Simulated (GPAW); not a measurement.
Records of electronic-structure calculations.

## Near-edge structure at the P K edge of LiPF6 (R-3)

The structure is trigonal, space group R-3 (No. 148). Conventional cell: a = 4.803 Å, b = 4.803 Å, c = 12.461 Å, α = 90.00°, β = 90.00°, γ = 120.00°. Nearest to P lie 6 F at 1.62 Å. Nearest to F lie 1 P at 1.62 Å and 1 Li at 1.99 Å. Nearest to Li lie 6 F at 1.99 Å. Farther neighbours and most contacts between anions are not listed.

| Item | Value |
| --- | --- |
| method | X-ray absorption from dipole matrix elements to empty bands, plane-wave PAW LDA (and 1 further level or step) |
| program | GPAW 26.7.0 |
| settings of one run | absorber element P, edge K, core hole FCH, cutoff 500 eV, 5×5×5 k-mesh, smearing width 0.02 eV, charge keyword 0 e, hole distance 4.803 Å, k mesh spectrum 7×7×7, empty bands 53, core width tabulated 0.53 eV |
| cost | 6 runs, 3.9 min in all on 4 MPI ranks of AMD EPYC 9R14 (Zen 4), shared host (the runs of this entry) |
| notes | The holes are only 4.8 Å apart, so the shape is probably not converged with cell size; no larger cell was run here. The mesh is coarse (0.26 Å⁻¹ between points), so small maxima may be mesh ripples. The structure is a computed Materials Project entry and may be a hypothetical form. |
| absorber and edge | P K, atom 1 of the ground-state input (counted from 1) |
| surroundings | 6 F at 1.62 Å (octahedral, site symmetry -3) |
| highest intensity below 16 eV | 4.6 eV above the zero, height 13.94 |
| photon energy of the zero, with the added terms | 2139.3 eV (raw 2155.1 eV; LDA puts this hole about 8 eV below PBE, itself good to a few eV) |

The P K edge of atom 1, with 6 F at 1.62 Å (octahedral, site symmetry -3), has its highest intensity of the first 16 eV at 4.6 eV above the zero, near 2144 eV in photon energy (LDA puts this hole about 8 eV below PBE, itself good to a few eV), 13.9 times the mean level of the first 20 eV (Gaussian full width 0.9 eV up to 4 eV, rising linearly to 3.5 eV at 25 eV). With each curve scaled to its own mean, the area from −2 to 6 eV with the hole is 16.6 against 7.0, and the centre of weight from −1 to 20 eV moves by -2.0 eV: the hole pulls the absorber's empty states down.

[Hosts, paths, dates, database ids (printed as entryN), source tags and the programs' standing remarks are cut or masked in the printed files.]

[Lists of maxima count a maximum above −3 eV only where it reaches 4 % of the highest in the window and stands out from its surroundings by 2 % of it (1.5 % where it reaches 55 %); shoulders and weaker maxima are passed over, and of the rest the first, up to two pre-edge ones and the few strongest are named.]
